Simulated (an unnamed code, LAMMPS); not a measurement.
## Glassy 72SiO2-17Al2O3-6BaO-6ZnO (mol %) (116 atoms): a reference run and its variants

Density of this cell: 3.22 g/cm³. The cell holds 116 atoms: 26 Si, 12 Al, 2 Ba, 2 Zn and 74 O. Cell: a = 11.087 Å, b = 11.087 Å, c = 11.087 Å, α = 90.0°, β = 90.0°, γ = 90.0°. 116 atoms (26 Si, 12 Al, 2 Ba, 2 Zn, 74 O) placed at random at 3.22 g/cm³, melted at 4000 K for 10 ps at fixed volume with the Morse and Coulomb pair potential with partial charges (Pedone, Malavasi, Menziani, Cormack and Segre, J. Phys. Chem. B 110, 11780 (2006)). Quenched from 4000 K to 300 K at 50 K/ps and fixed volume, held 5 ps.

Geometry: as in the input.

Reference run: Kohn-Sham DFT, PBE, PAW (set soft_2), plane waves (unnamed code), cutoff 420 eV, Γ point, fixed occupations.

```
r.m.s. force component                           : 1.329 eV/Å
pressure                                         : 11.37 GPa
gap (highest filled to lowest empty level) : 3.536 eV
SCF cycles                                       : 9
time                                             : 16 s on 4 threads of Intel Xeon Platinum 8559C (Emerald Rapids), shared host
```

Variants, in no order:
A. r2SCAN+rVV10 (500 eV)
B. cutoff 350 eV
C. functional revPBE
D. support functions medium
E. k-mesh 2×2×2

**Question.** Rank the variants by how far their forces lie from the reference's, least first.

D, E, B, C, A.

| variant | Δ force, r.m.s. (meV/Å) | share of r.m.s. force (%) |
| --- | --- | --- |
| D. support functions medium | 0.77 | 0.0579 |
| E. k-mesh 2×2×2 | 2.75 | 0.207 |
| B. cutoff 350 eV | 9.90 | 0.745 |
| C. functional revPBE | 41.3 | 3.11 |
| A. r2SCAN+rVV10 (500 eV) | 111 | 8.35 |

[Logs are printed without paths, hosts, clocks, repeated set-up lines and the standing remarks that a program may print on its own settings, such as how far it seeks lower states.]

[Hosts, paths, dates, database ids (printed as entryN), source tags and the programs' standing remarks are cut or masked in the printed files.]
